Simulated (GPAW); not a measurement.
# Local fields in the dielectric function of GaN (P6_3mc)

What do local fields and a kernel do to the response of GaN (P6_3mc)?

Program: GPAW 26.7.0. Level of theory: PBE and many-body steps on it, plane waves. Results are calculated unless marked as measured.

Report form: the programs' logs are mostly left out.

The database entry behind the starting cell differs from later determinations by our own check (about 0.3 % short, ideal inner coordinate), so it need not match the best structure at ambient conditions.

### Step 1. The structure

Symmetry: P6_3mc, No. 186, hexagonal system. Conventional cell: a = 3.180 Å, b = 3.180 Å, c = 5.166 Å, α = 90.00°, β = 90.00°, γ = 120.00°. Nearest to Ga lie 4 N at 1.94 to 1.95 Å. Nearest to N lie 4 Ga at 1.94 to 1.95 Å. Farther neighbours and most contacts between anions are not listed.

Coordinates:

```
Ga N
1.0
     3.18000    0.00000    0.00000
    -1.59000    2.75396    0.00000
     0.00000    0.00000    5.16600
Ga N
2 2
Cartesian
  0.0000 1.8360 0.0000
  1.5900 0.9180 2.5830
  0.0000 1.8360 1.9373
  1.5900 0.9180 4.5203
```

The cell and positions come from the Crystallography Open Database and are kept as given unless a step says otherwise.

### Step 2. Empty states on the mesh, 9×9×6 mesh, 60 bands

This step: GPAW 26.7.0; DFT, PBE, plane waves, PAW.

The sums over transitions need many empty states on a uniform mesh; this step solves for them.

run.py

```python
import json
import numpy as np
from gpaw.mpi import world
from gpaw import GPAW

calc = GPAW('gs.gpw').fixed_density(kpts={'size': (9, 9, 6), 'gamma': True},
    nbands=70,
    convergence={'bands': 60},
    txt='nscf.txt')
calc.write('full.gpw', mode='all')
res = {}
kpts = calc.get_ibz_k_points()
res['kpts'] = kpts
res['eigenvalues'] = [calc.get_eigenvalues(kpt=k) for k in range(len(kpts))]
res['n_electrons'] = calc.get_number_of_electrons()

if world.rank == 0:
    with open('result.json', 'w') as f:
        json.dump(res, f, default=lambda x: x.tolist())
```

Started as:

```console
mpirun -n 8 gpaw python run.py
```

Elapsed: 18 s, on 8 MPI ranks of Arm Neoverse V2, shared host; peak memory 1.4 GiB.

Numbers from this step:

```yaml
gap: 2.050 eV
k_of_the_valence_top: 0, 0, 0
k_of_the_conduction_bottom: 0, 0, 0
least_direct_gap: 2.050 eV
k_points_computed: 62
lowest_point_of_the_top_converged_band_above_the_valence_top: 51.0835 eV
```

On this mesh the gap is 2.050 eV.

### Step 3. RPA response

The response function is computed on a frequency grid, with local fields up to the given cutoff.

This step: linear response, RPA, on PBE, plane waves, PAW.

run.py

```python
import json
import numpy as np
from gpaw.mpi import world
from gpaw.response.df import DielectricFunction

df = DielectricFunction('full.gpw',
    ecut=50,
    nbands=60,
    eta=0.2,
    frequencies={'type': 'nonlinear', 'domega0': 0.05, 'omega2': 10.0},
    intraband=False,
    txt='df.txt')
res = {'optical': {}, 'eels': []}
for d in 'xz':
    y0, y = df.get_dielectric_function(direction=d, xc='RPA', filename=None)
    res['optical'][d] = [y0.real, y0.imag, y.real, y.imag]
res['w'] = df.get_frequencies()
for q_c in [[0.1111111111, 0, 0], [0.2222222222, 0, 0], [0.4444444444, 0, 0], [0.7777777778, 0, 0], [1.2222222222, 0, 0]]:
    res['eels'].append(df.get_eels_spectrum(q_c=q_c, xc='RPA', filename=None))

if world.rank == 0:
    with open('result.json', 'w') as f:
        json.dump(res, f, default=lambda x: x.tolist())
```

Started as:

```console
mpirun -n 8 gpaw python run.py
```

Elapsed: 16 s, on 8 MPI ranks; peak memory 1.9 GiB; 2.1 min of CPU time.

This step gave:

* ε at zero frequency: 5.562
* the same without local fields: 5.778

The static value is 5.56.

The ε₂ has structure finer than the step of the table below, so its rows give means over 2 eV, whole bins alone (the curve runs from 0 to 39.8 eV). Peaks (eV: height): xx, no local fields 6.6: 7.75, 7.8: 8.17, 9.2: 7.42, 11.4: 6.28; xx, local fields 6.6: 7.58, 7.8: 7.32, 9.2: 6.17, 11.6: 5.14; zz, no local fields 4.8: 3.42, 6.0: 8.84, 7.6: 7.53, 10.8: 7.73; zz, local fields 4.8: 3.53, 6.0: 8.86, 7.0: 7.19, 11.6: 6.00.

RPA, broadening 0.2 eV. ε₂ against photon energy; means over each step:

```
photon energy (eV)  xx, no local fields  xx, local fields  zz, no local fields  zz, local fields
                 2                0.613             0.633                0.532             0.543
                 4                 1.85              1.94                 2.07              2.12
                 6                 5.34              5.32                 5.86              5.80
                 8                 6.33              5.63                 6.04              5.53
                10                 5.54              4.39                 5.41              4.02
                12                 4.78              4.42                 4.86              4.85
                14                 1.88              2.13                 1.79              1.93
                16                0.997              1.12                 1.07              1.21
                18                0.565             0.622                0.523             0.570
                20                0.395             0.426                0.428             0.447
                22                0.317             0.323                0.328             0.341
                24                0.236             0.226                0.255             0.259
                26                0.237             0.225                0.150             0.135
                28                0.173             0.151                0.157             0.124
                30                0.190             0.135                0.240             0.165
                32                0.171             0.170                0.176             0.195
                34                0.141             0.149                0.136             0.150
                36                0.120             0.143                0.113             0.138
                38                0.114             0.142               0.0890             0.115
```

Optical limit, local fields. The loss function by energy loss; read off at these points:

```
energy loss (eV)       xx       zz
             0.0        0        0
             1.0  0.00239  0.00223
             2.0   0.0242   0.0192
             3.0   0.0393   0.0320
             4.0   0.0365   0.0321
             5.0   0.0558   0.0663
             6.0   0.0800   0.0746
             7.0    0.141    0.115
             8.0    0.150    0.178
             9.0    0.148    0.223
            10.0    0.256    0.246
            11.0    0.224    0.158
            12.0    0.205    0.163
            13.0    0.236    0.232
            14.0    0.356    0.425
            15.0    0.386    0.434
            16.0    0.521    0.458
            17.0    0.728    0.635
            18.0     1.05     1.27
            19.0     1.58     1.63
            20.0     2.31     2.16
            20.8     2.80     2.35
            21.0     2.77     2.43
            21.4     2.51     2.99
            22.0     2.67     2.53
            23.0     2.28     2.18
            24.0     1.41     2.37
            25.0     1.08     1.49
            26.0    0.949    0.835
            27.0    0.837    0.453
            28.0    0.634    0.408
            29.0    0.333    0.351
            30.0    0.343    0.360
            31.0    0.355    0.430
            32.0    0.389    0.492
            33.0    0.325    0.359
            34.0    0.296    0.330
            35.0    0.301    0.275
            36.0    0.264    0.282
            37.0    0.261    0.265
            38.0    0.253    0.220
            39.0    0.260    0.213
```

The -Im 1/eps(q) has structure finer than the step of the table below, so its rows give means over 2 eV, whole bins alone (the curve runs from 0 to 39.8 eV). Peaks (eV: height): q = 0.254 1/A 22.0: 2.74; q = 0.507 1/A 22.2: 2.29; q = 1.014 1/A 22.2: 1.25, 27.0: 1.33; q = 1.775 1/A 22.0: 0.500, 31.6: 0.769.

RPA, local fields; q along the first reciprocal vector. -Im 1/eps(q) against energy loss; means over each step:

```
energy loss (eV)  q = 0.254 1/A  q = 0.507 1/A  q = 1.014 1/A  q = 1.775 1/A  q = 2.789 1/A
               2        0.00693        0.00291        0.00164        0.00113         5.8e-4
               4         0.0387         0.0243        0.00595        0.00515        0.00332
               6         0.0715         0.0599         0.0361         0.0255         0.0191
               8          0.141          0.131         0.0943         0.0680         0.0424
              10          0.218          0.180          0.139          0.107         0.0587
              12          0.213          0.220          0.225          0.174         0.0766
              14          0.332          0.341          0.342          0.239         0.0777
              16          0.558          0.589          0.579          0.294         0.0817
              18           1.12           1.06          0.721          0.285          0.102
              20           2.18           1.67          0.834          0.362          0.126
              22           2.47           2.08           1.13          0.456          0.180
              24           1.41           1.53           1.05          0.400          0.185
              26          0.954           1.06           1.12          0.504          0.219
              28          0.587          0.712           1.10          0.628          0.224
              30          0.331          0.426          0.730          0.655          0.243
              32          0.376          0.424          0.618          0.722          0.262
              34          0.335          0.381          0.512          0.653          0.257
              36          0.317          0.341          0.418          0.580          0.286
              38          0.329          0.341          0.373          0.534          0.306
```

### Step 4. ALDA response

This step: linear response, ALDA, on PBE, plane waves, PAW.

run.py

```python
import json
import numpy as np
from gpaw.mpi import world
from gpaw.response.df import DielectricFunction

df = DielectricFunction('full.gpw',
    ecut=50,
    nbands=60,
    eta=0.2,
    frequencies={'type': 'nonlinear', 'domega0': 0.05, 'omega2': 10.0},
    intraband=False,
    txt='df.txt')
res = {'optical': {}, 'eels': []}
for d in 'xz':
    y0, y = df.get_dielectric_function(direction=d, xc='ALDA', filename=None)
    res['optical'][d] = [y0.real, y0.imag, y.real, y.imag]
res['w'] = df.get_frequencies()
for q_c in [[0.4444444444, 0, 0]]:
    res['eels'].append(df.get_eels_spectrum(q_c=q_c, xc='ALDA', filename=None))

if world.rank == 0:
    with open('result.json', 'w') as f:
        json.dump(res, f, default=lambda x: x.tolist())
```

Started as:

```console
mpirun -n 8 gpaw python run.py
```

Wall time 6.9 s (8 MPI ranks); peak memory 1.9 GiB; 54 s of CPU time.

Numbers from this step:

- ε at zero frequency: 5.652
- the same without local fields: 5.778

The static value is 5.65.

The ε₂ has structure finer than the step of the table below, so its rows give means over 2 eV, whole bins alone (the curve runs from 0 to 39.8 eV). Peaks (eV: height): xx, no local fields 6.6: 7.75, 7.8: 8.17, 9.2: 7.42, 11.4: 6.28; xx, local fields 6.6: 7.72, 7.8: 7.49, 9.2: 6.39, 11.6: 5.49; zz, no local fields 4.8: 3.42, 6.0: 8.84, 7.6: 7.53, 10.8: 7.73; zz, local fields 4.8: 3.65, 6.0: 9.13, 11.0: 6.40.

ALDA, broadening 0.2 eV. ε₂ against photon energy; means over each step:

```
photon energy (eV)  xx, no local fields  xx, local fields  zz, no local fields  zz, local fields
                 2                0.613             0.633                0.532             0.552
                 4                 1.85              1.94                 2.07              2.18
                 6                 5.34              5.40                 5.86              5.99
                 8                 6.33              5.77                 6.04              5.56
                10                 5.54              4.65                 5.41              4.27
                12                 4.78              4.58                 4.86              4.93
                14                 1.88              2.07                 1.79              1.91
                16                0.997              1.09                 1.07              1.18
                18                0.565             0.608                0.523             0.558
                20                0.395             0.419                0.428             0.443
                22                0.317             0.323                0.328             0.338
                24                0.236             0.229                0.255             0.257
                26                0.237             0.229                0.150             0.138
                28                0.173             0.156                0.157             0.133
                30                0.190             0.154                0.240             0.189
                32                0.171             0.179                0.176             0.199
                34                0.141             0.154                0.136             0.151
                36                0.120             0.142                0.113             0.136
                38                0.114             0.137               0.0890             0.109
```

### Step 5. RPA response, local-field cutoff (9×9×6 mesh, 60 bands, screening to 5 eV, broadening 0.2 eV)

This step: linear response, RPA, on PBE, plane waves, PAW.

Edit run.py of step 4 so:

```diff
@@ -6,3 +6,3 @@
 df = DielectricFunction('full.gpw',
-    ecut=50,
+    ecut=5,
     nbands=60,
@@ -14,3 +14,3 @@
 for d in 'xz':
-    y0, y = df.get_dielectric_function(direction=d, xc='ALDA', filename=None)
+    y0, y = df.get_dielectric_function(direction=d, xc='RPA', filename=None)
     res['optical'][d] = [y0.real, y0.imag, y.real, y.imag]
@@ -18,3 +18,3 @@
 for q_c in [[0.4444444444, 0, 0]]:
-    res['eels'].append(df.get_eels_spectrum(q_c=q_c, xc='ALDA', filename=None))
+    res['eels'].append(df.get_eels_spectrum(q_c=q_c, xc='RPA', filename=None))
```

Started as:

```console
mpirun -n 8 gpaw python run.py
```

Elapsed: 5.9 s, on 8 MPI ranks; peak memory 1.8 GiB.

Numbers from this step:

| Property | Result |
| --- | --- |
| ε at zero frequency | 5.778 |
| the same without local fields | 5.778 |

The static value is 5.78.

### Step 6. RPA response, fewer bands (9×9×6 mesh, 13 bands, screening to 50 eV, broadening 0.2 eV)

Edit run.py of step 5 so:

```diff
@@ -6,4 +6,4 @@
 df = DielectricFunction('full.gpw',
-    ecut=5,
-    nbands=60,
+    ecut=50,
+    nbands=13,
     eta=0.2,
@@ -17,3 +17,3 @@
 res['w'] = df.get_frequencies()
-for q_c in [[0.4444444444, 0, 0]]:
+for q_c in []:
     res['eels'].append(df.get_eels_spectrum(q_c=q_c, xc='RPA', filename=None))
```

Started as:

```console
mpirun -n 8 gpaw python run.py
```

Wall time 2.6 s (8 MPI ranks); peak memory 1.7 GiB.

Numbers from this step:

* ε at zero frequency: 5.093
* the same without local fields: 5.170

### Step 7. RPA response, scissors (9×9×6 mesh, 60 bands, screening to 50 eV, broadening 0.2 eV)

Edit run.py of step 6 so:

```diff
@@ -7,3 +7,3 @@
     ecut=50,
-    nbands=13,
+    nbands=60,
     eta=0.2,
@@ -11,2 +11,3 @@
     intraband=False,
+    eshift=0.5,
     txt='df.txt')
```

Started as:

```console
mpirun -n 8 gpaw python run.py
```

It took 3.7 s on 8 MPI ranks; peak memory 1.7 GiB.

Numbers from this step:

| Property | Result |
| --- | --- |
| ε at zero frequency | 5.238 |
| the same without local fields | 5.442 |

The static value is 5.24.

(Part 1 of 2 ends here.)

[Paths, hosts, dates, memory and timing lines, banners, echoed tables and standing remarks are left out of the program output.]

[Logs are printed without paths, hosts, clocks, repeated set-up lines and the standing remarks that a program may print on its own settings, such as how far it seeks lower states.]

[Runs of the session that timed out or met a known fault of the program may be left out.]

[Hosts, paths, dates, database ids (printed as entryN), source tags and the programs' standing remarks are cut or masked in the printed files.]
